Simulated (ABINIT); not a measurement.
# Converging GW for NaCoO2 (R-3m) in ABINIT

Wanted: a converged G0W0 gap of NaCoO2 (R-3m), or an estimate of the limit.

Method: PBEsol and many-body steps on it, plane waves, in ABINIT 10.8.3.

## (1) Starting point

The structure is trigonal, space group R-3m (No. 166). The conventional cell has a = 2.881 Å, b = 2.881 Å, c = 15.440 Å, α = 90.00°, β = 90.00°, γ = 120.00°. Na has 6 O at 2.30 Å nearest. Co has 6 O at 1.93 Å nearest. O has 3 Co at 1.93 Å and 3 Na at 2.30 Å nearest. Farther neighbours and most contacts between anions are not listed.

The cell and positions are those that the Materials Project relaxed with its own functionals (PBE, PBE+U or r2SCAN), kept fixed.

## (2) Empty states on the mesh, 4×4×4 mesh, 85 bands

This step: ABINIT 10.8.3; DFT, PBEsol, plane waves, norm-conserving pseudopotentials.

The sums over transitions need many empty states on a uniform mesh; this step solves for them.

Contents of run.abi:

```
acell 3*1.0 Angstrom
rprim 
  1.440684582185 0.831779631315 5.146655142004
  -1.440684582185 0.831779631315 5.146655142004
  0.000000000000 -1.663559262711 5.146655141991
ntypat 3
znucl 11 27 8
natom 4
typat 1 2 3 3
xred 
  0.000000000000 0.000000000000 0.000000000000
  0.500000000000 0.500000000000 0.500000000000
  0.230592940000 0.230592940000 0.230592940000
  0.769407060000 0.769407060000 0.769407060000
pp_dirpath "pseudos"
pseudos "Na.upf, Co.upf, O.upf"
ecut 42
ngkpt 4 4 4
nshiftk 1
shiftk 0 0 0
kptopt 1
chksymbreak 0
iscf -2
irdden 1
istwfk *1
nband 85
nbdbuf 6
tolwfr 1e-09
nstep 60
prtvol 0
indata_prefix "in"
outdata_prefix "out"
tmpdata_prefix "tmp"
```

Started as:

```bash
OMP_NUM_THREADS=1 mpirun -n 4 abinit run.abi > log
```

Numbers of over 12 decimals in the logs are rounded to 6 here.

Output:

```text
.Version 10.8.3 of ABINIT. v10.8.2 released Aug 2026.

 Symmetries : space group R-3 m (#166); Bravais hR (rhombohedral)
[... echo of the input left out ...]
== DATASET  1 ==================================================================
-   mpi_nproc: 4, omp_nthreads: 1 (-1 if OMP is not activated)

--- !DatasetInfo
iteration_state: {dtset: 1, }
dimensions: {natom: 4, nkpt: 13, mband: 85, nsppol: 1, nspinor: 1, nspden: 1, mpw: 3268, }
cutoff_energies: {ecut:  42.0, pawecutdg:  -1.0, }
[...]
2.51545    2.52455    2.52455    2.62256    2.62256    2.64373    2.68027    2.68228
   2.79848    2.79848    2.81578    2.82366    2.82366    2.98143    2.98308    2.98308
   3.01176    3.06419    3.06422    3.10109    3.10190
 prteigrs : prtvol=0 or 1, do not print more k-points.

== END DATASET(S) ==============================================================
================================================================================

 -outvars: echo values of variables after computation  --------
            nband          85
             nkpt          13
          spgroup         166
 [... the other variables as echoed above ...]

 Calculation completed.
```

Run time: 22 s. Hardware: 4 MPI ranks of AMD EPYC 9R45, shared host; peak memory 0.42 GiB; 89 s of CPU time.

This step gave:

* gap: 0.7864 eV
* k of the valence top: 0.5, 0.25, 0.25
* k of the conduction bottom: 0.5, 0.25, 0.25
* least direct gap: 0.7864 eV
* k points computed: 13
* lowest point of the top converged band, above the valence top: 68.6756 eV

On this mesh the gap is 0.786 eV.

The density comes from a self-consistent run that is not shown.

## (3) Screening, 4×4×4 mesh, 27 bands, screening to 62.6 eV

The RPA dielectric matrix is built and inverted for each q.

This step: RPA screening on PBEsol, plane waves, norm-conserving pseudopotentials.

Changes to run.abi since step 2:

```diff
@@ -22,10 +22,11 @@
 chksymbreak 0
-iscf -2
-irdden 1
 istwfk *1
-nband 85
-nbdbuf 6
-tolwfr 1e-09
-nstep 60
-prtvol 0
+occopt 1
+irdwfk 1
+optdriver 3
+nband 27
+ecuteps 2.3
+inclvkb 2
+awtr 1
+symchi 1
 indata_prefix "in"
```

Output:

```text
.Version 10.8.3 of ABINIT. v10.8.2 released Aug 2026.

 Symmetries : space group R-3 m (#166); Bravais hR (rhombohedral)
[... echo of the input left out ...]
== DATASET  1 ==================================================================
-   mpi_nproc: 4, omp_nthreads: 1 (-1 if OMP is not activated)

--- !DatasetInfo
iteration_state: {dtset: 1, }
dimensions: {natom: 4, nkpt: 13, mband: 27, nsppol: 1, nspinor: 1, nspden: 1, mpw: 3268, }
cutoff_energies: {ecut:  42.0, pawecutdg:  -1.0, }
electrons: {nelect:   3.80000000E+01, charge:   0.00000000E+00, occopt:   1.00000000E+00, tsmear:   1.00000000E-02, }

 SCREENING: Calculation of the susceptibility and dielectric matrices

 Based on a program developped by R.W. Godby, V. Olevano, G. Onida, and L. Reining.
 Incorporated in ABINIT by V. Olevano, G.-M. Rignanese, and M. Torrent.
.Using double precision arithmetic ; gwpc =  8

[... cell and pseudopotentials left out ...]
--------------------------------------------------------------------------------

 ==== K-mesh for the wavefunctions ====
 Number of points in the irreducible wedge :    13
[... list of points left out ...]
 Together with 12 symmetry operations and time-reversal symmetry
 yields    64 points in the full Brillouin Zone.

 ==== Q-mesh for the screening function ====
 Number of points in the irreducible wedge :    13
[... list of points left out ...]
 Together with 12 symmetry operations and time-reversal symmetry
 yields    64 points in the full Brillouin Zone.

 setmesh: FFT mesh size selected  =    40x   40x   40
          total number of points  =        64000

 vcoul_init : cutoff-mode = AUXILIARY_FUNCTION
 q-points for optical limit:   1
     1)      0.000010    0.000020    0.000030

- screening: taking advantage of time-reversal symmetry
- Maximum band index for partially occupied states nbvw = 19
- Remaining bands to be divided among processors   nbcw = 8
- Number of bands treated by each node ~2

 Number of electrons calculated from density =   38.0000; Expected =   38.0000
 average of density, n =  0.152172
 r_s =    1.1620
 omega_plasma =   37.6290 [eV]

 calculating chi0 at frequencies [eV] :
  1    0.000000E+00    0.000000E+00
  2    0.000000E+00    3.762897E+01

--------------------------------------------------------------------------------
  q-point number  1        q = ( 0.000000, 0.000000, 0.000000) [r.l.u.]
--------------------------------------------------------------------------------
[... chi0 elements left out ...]
 For q-point:  0.000010 0.000020 0.000030
  dielectric constant =  10.1824
  dielectric constant without local fields =  10.8172

  Average fulfillment of the sum rule on Im[epsilon] for q-point    1 :     12.25  [%]
[... wings left out ...]
  q-point number  2        q = ( 0.250000, 0.000000, 0.000000) [r.l.u.]
--------------------------------------------------------------------------------
[... chi0 elements left out ...]
  Average fulfillment of the sum rule on Im[epsilon] for q-point    2 :     18.35  [%]

 [... 11 further q-points ...]
```

Run time: 10 s. Hardware: 4 MPI ranks; peak memory 1.6 GiB.

This step gave:

* ε∞ with local fields, on this mesh, along the program's q direction: 10.18
* the same without local fields: 10.82
* plasma frequency: 37.63 eV
* plane waves in the screening matrix: 37

Local fields lower ε∞ by 6 %.

## (4) 27 bands, 62.6 eV

The self-energy is evaluated for the states that the input lists, and the levels follow from it, in one-shot runs by the linearised quasiparticle equation.

This step: G0W0 on PBEsol, plane waves, norm-conserving pseudopotentials.

Changes to run.abi since step 3:

```diff
@@ -25,8 +25,17 @@
 irdwfk 1
-optdriver 3
+optdriver 4
 nband 27
+gwcalctyp 0
+ecutsigx 42
+symsigma 1
+nkptgw 2
+kptgw 
+  0.5000000000 0.2500000000 0.2500000000
+  0.0000000000 0.0000000000 0.0000000000
+bdgw 
+  18 21
+  17 21
 ecuteps 2.3
-inclvkb 2
-awtr 1
-symchi 1
+irdscr 1
+ppmodel 1
 indata_prefix "in"
```

Output:

```text
.Version 10.8.3 of ABINIT. v10.8.2 released Aug 2026.

 Symmetries : space group R-3 m (#166); Bravais hR (rhombohedral)
[... echo of the input left out ...]
== DATASET  1 ==================================================================
-   mpi_nproc: 4, omp_nthreads: 1 (-1 if OMP is not activated)

--- !DatasetInfo
iteration_state: {dtset: 1, }
dimensions: {natom: 4, nkpt: 13, mband: 27, nsppol: 1, nspinor: 1, nspden: 1, mpw: 3268, }
cutoff_energies: {ecut:  42.0, pawecutdg:  -1.0, }
electrons: {nelect:   3.80000000E+01, charge:   0.00000000E+00, occopt:   1.00000000E+00, tsmear:   1.00000000E-02, }

 SIGMA: Calculation of the GW corrections

 Based on a program developped by R.W. Godby, V. Olevano, G. Onida, and L. Reining.
 Incorporated in ABINIT by V. Olevano, G.-M. Rignanese, and M. Torrent.
.Using double precision arithmetic ; gwpc =  8

[... cell and pseudopotentials left out ...]
--------------------------------------------------------------------------------

 ==== K-mesh for the wavefunctions ====
 Number of points in the irreducible wedge :    13
[... list of points left out ...]
 Together with 12 symmetry operations and time-reversal symmetry
 yields    64 points in the full Brillouin Zone.

 ==== Q-mesh for screening function ====
 Number of points in the irreducible wedge :    13
[... list of points left out ...]
 Together with 12 symmetry operations and time-reversal symmetry
 yields    64 points in the full Brillouin Zone.

 vcoul_init : cutoff-mode = AUXILIARY_FUNCTION
 q-points for optical limit:   1
     1)      0.000010    0.000020    0.000030
 setmesh: FFT mesh size selected  =    60x   60x   60
          total number of points  =       216000

 Number of electrons calculated from density =   38.0000; Expected =   38.0000
 average of density, n =  0.152172
 r_s =    1.1620
 omega_plasma =   37.6290 [eV]

 === KS Band Gaps ===
  >>>> For spin  1
   Minimum direct gap =   0.7864 [eV], located at k-point      :   0.5000  0.2500  0.2500
   Fundamental gap    =   0.7864 [eV], Top of valence bands at :   0.5000  0.2500  0.2500
                                       Bottom of conduction at :   0.5000  0.2500  0.2500
 SIGMA fundamental parameters:
 PLASMON POLE MODEL  1
 number of plane-waves for SigmaX                 3179
 number of plane-waves for SigmaC and W             37
 number of plane-waves for wavefunctions          3179
 number of bands                                    27
 number of independent spin polarizations            1
 number of spinorial components                      1
 number of k-points in IBZ                          13
 number of q-points in IBZ                          13
 number of symmetry operations                      12
 number of k-points in BZ                           64
 number of q-points in BZ                           64
 number of frequencies for dSigma/dE                 9
 frequency step for dSigma/dE [eV]                0.25
 number of omega for Sigma on real axis              0
 max omega for Sigma on real axis  [eV]           0.00
 zcut for avoiding poles [eV]                     0.10

 EPSILON^-1 parameters (SCR file):
 dimension of the eps^-1 matrix on file             37
 dimension of the eps^-1 matrix used                37
 number of plane-waves for wavefunctions          3179
 number of bands                                    27
 number of q-points in IBZ                          13
 number of frequencies                               2
 number of real frequencies                          1
 number of imag frequencies                          1

 matrix elements of self-energy operator (all in [eV])

 Perturbative Calculation

--- !SelfEnergy_ee
iteration_state: {dtset: 1, }
kpoint     : [   0.500,    0.250,    0.250, ]
spin       : 1
KS_gap     :    0.786
QP_gap     :    2.186
Delta_QP_KS:    1.399
data: !SigmaeeData |
     Band     E0 <VxcDFT>   SigX SigC(E0)      Z dSigC/dE  Sig(E)    E-E0       E
       18   6.300 -28.470 -36.162   8.003   0.670  -0.492 -28.261   0.209   6.509
       19   6.741 -28.432 -35.734   7.588   0.682  -0.467 -28.237   0.195   6.936
       20   7.528 -26.524 -20.410  -3.844   0.702  -0.424 -24.930   1.594   9.122
       21   8.401 -27.248 -20.860  -3.957   0.689  -0.451 -25.573   1.675  10.076

--- !SelfEnergy_ee
iteration_state: {dtset: 1, }
kpoint     : [   0.000,    0.000,    0.000, ]
spin       : 1
KS_gap     :    2.045
QP_gap     :    3.470
Delta_QP_KS:    1.426
data: !SigmaeeData |
     Band     E0 <VxcDFT>   SigX SigC(E0)      Z dSigC/dE  Sig(E)    E-E0       E
       17   5.588 -28.629 -36.042   7.929   0.652  -0.534 -28.292   0.337   5.924
       18   5.588 -28.629 -36.042   7.929   0.652  -0.534 -28.292   0.337   5.924
       19   6.561 -27.831 -35.332   7.731   0.680  -0.471 -27.675   0.156   6.717
       20   8.605 -27.282 -21.540  -3.444   0.689  -0.452 -25.700   1.582  10.187
       21   8.605 -27.282 -21.540  -3.444   0.689  -0.452 -25.700   1.582  10.187

== END DATASET(S) ==============================================================
================================================================================

 -outvars: echo values of variables after computation  --------
           etotal      0.0000000000E+00
            nband          27
             nkpt          13
          spgroup         166
 [... the other variables as echoed above ...]

 Calculation completed.
```

The job ended after 4.4 s (4 MPI ranks; peak memory 1.6 GiB; 17 s of CPU time).

This step gave:

```yaml
g0w0_gap_on_the_points_computed: 2.186 eV
starting_gap_on_the_mesh: 0.7864 eV
k_of_the_valence_top: 0.5, 0.25, 0.25
k_of_the_conduction_bottom: 0.5, 0.25, 0.25
z_at_the_valence_top: 0.682
z_at_the_conduction_bottom: 0.702
least_direct_g0w0_gap_on_the_computed_points: 2.186 eV
```

The gap on the mesh goes from 0.79 eV to 2.19 eV, a correction of +1.40 eV.

## (5) Screening, 4×4×4 mesh, 43 bands, screening to 114.3 eV

This step: RPA screening on PBEsol, plane waves, norm-conserving pseudopotentials.

Changes to run.abi since step 4:

```diff
@@ -25,17 +25,8 @@
 irdwfk 1
-optdriver 4
-nband 27
-gwcalctyp 0
-ecutsigx 42
-symsigma 1
-nkptgw 2
-kptgw 
-  0.5000000000 0.2500000000 0.2500000000
-  0.0000000000 0.0000000000 0.0000000000
-bdgw 
-  18 21
-  17 21
-ecuteps 2.3
-irdscr 1
-ppmodel 1
+optdriver 3
+nband 43
+ecuteps 4.2
+inclvkb 2
+awtr 1
+symchi 1
 indata_prefix "in"
```

Output:

```text
.Version 10.8.3 of ABINIT. v10.8.2 released Aug 2026.

 Symmetries : space group R-3 m (#166); Bravais hR (rhombohedral)
[... echo of the input left out ...]
== DATASET  1 ==================================================================
-   mpi_nproc: 4, omp_nthreads: 1 (-1 if OMP is not activated)

--- !DatasetInfo
iteration_state: {dtset: 1, }
dimensions: {natom: 4, nkpt: 13, mband: 43, nsppol: 1, nspinor: 1, nspden: 1, mpw: 3268, }
cutoff_energies: {ecut:  42.0, pawecutdg:  -1.0, }
electrons: {nelect:   3.80000000E+01, charge:   0.00000000E+00, occopt:   1.00000000E+00, tsmear:   1.00000000E-02, }

 SCREENING: Calculation of the susceptibility and dielectric matrices

 Based on a program developped by R.W. Godby, V. Olevano, G. Onida, and L. Reining.
 Incorporated in ABINIT by V. Olevano, G.-M. Rignanese, and M. Torrent.
.Using double precision arithmetic ; gwpc =  8

[... cell and pseudopotentials left out ...]
--------------------------------------------------------------------------------

 ==== K-mesh for the wavefunctions ====
 Number of points in the irreducible wedge :    13
[... list of points left out ...]
 Together with 12 symmetry operations and time-reversal symmetry
 yields    64 points in the full Brillouin Zone.

 ==== Q-mesh for the screening function ====
 Number of points in the irreducible wedge :    13
[... list of points left out ...]
 Together with 12 symmetry operations and time-reversal symmetry
 yields    64 points in the full Brillouin Zone.

 setmesh: FFT mesh size selected  =    40x   40x   40
          total number of points  =        64000

 vcoul_init : cutoff-mode = AUXILIARY_FUNCTION
 q-points for optical limit:   1
     1)      0.000010    0.000020    0.000030

- screening: taking advantage of time-reversal symmetry
- Maximum band index for partially occupied states nbvw = 19
- Remaining bands to be divided among processors   nbcw = 24
- Number of bands treated by each node ~6

 Number of electrons calculated from density =   38.0000; Expected =   38.0000
 average of density, n =  0.152172
 r_s =    1.1620
 omega_plasma =   37.6290 [eV]

 calculating chi0 at frequencies [eV] :
  1    0.000000E+00    0.000000E+00
  2    0.000000E+00    3.762897E+01

--------------------------------------------------------------------------------
  q-point number  1        q = ( 0.000000, 0.000000, 0.000000) [r.l.u.]
--------------------------------------------------------------------------------
[... chi0 elements left out ...]
 For q-point:  0.000010 0.000020 0.000030
  dielectric constant =  10.2431
  dielectric constant without local fields =  11.1464

  Average fulfillment of the sum rule on Im[epsilon] for q-point    1 :     25.55  [%]
[... wings left out ...]
  q-point number  2        q = ( 0.250000, 0.000000, 0.000000) [r.l.u.]
--------------------------------------------------------------------------------
[... chi0 elements left out ...]
  Average fulfillment of the sum rule on Im[epsilon] for q-point    2 :     34.35  [%]

 [... 11 further q-points ...]
```

It took 26 s on 4 MPI ranks; peak memory 1.8 GiB.

This step gave:

```
ε∞ with local fields, on this mesh, along the program's q direction : 10.24
the same without local fields                                       : 11.15
plasma frequency                                                    : 37.63 eV
plane waves in the screening matrix                                 : 111
```

(Part 1 of 2 ends here.)

[Paths, hosts, dates, memory and timing lines, banners, echoed tables and standing remarks are left out of the program output.]

[Logs are printed without paths, hosts, clocks, repeated set-up lines and the standing remarks that a program may print on its own settings, such as how far it seeks lower states.]

[Runs of the session that timed out or met a known fault of the program may be left out.]

[Hosts, paths, dates, database ids (printed as entryN), source tags and the programs' standing remarks are cut or masked in the printed files.]

[G0W0 gaps are taken among the corrected bands and points alone; a level outside them can change the order at an edge.]

[Where the unnamed code stands beside ABINIT at settings called matched, ABINIT's density can come from a denser mesh and the files from another edition; pairs whose starting gaps differed by over 0.03 eV were left out, so agreement reads better than it is.]
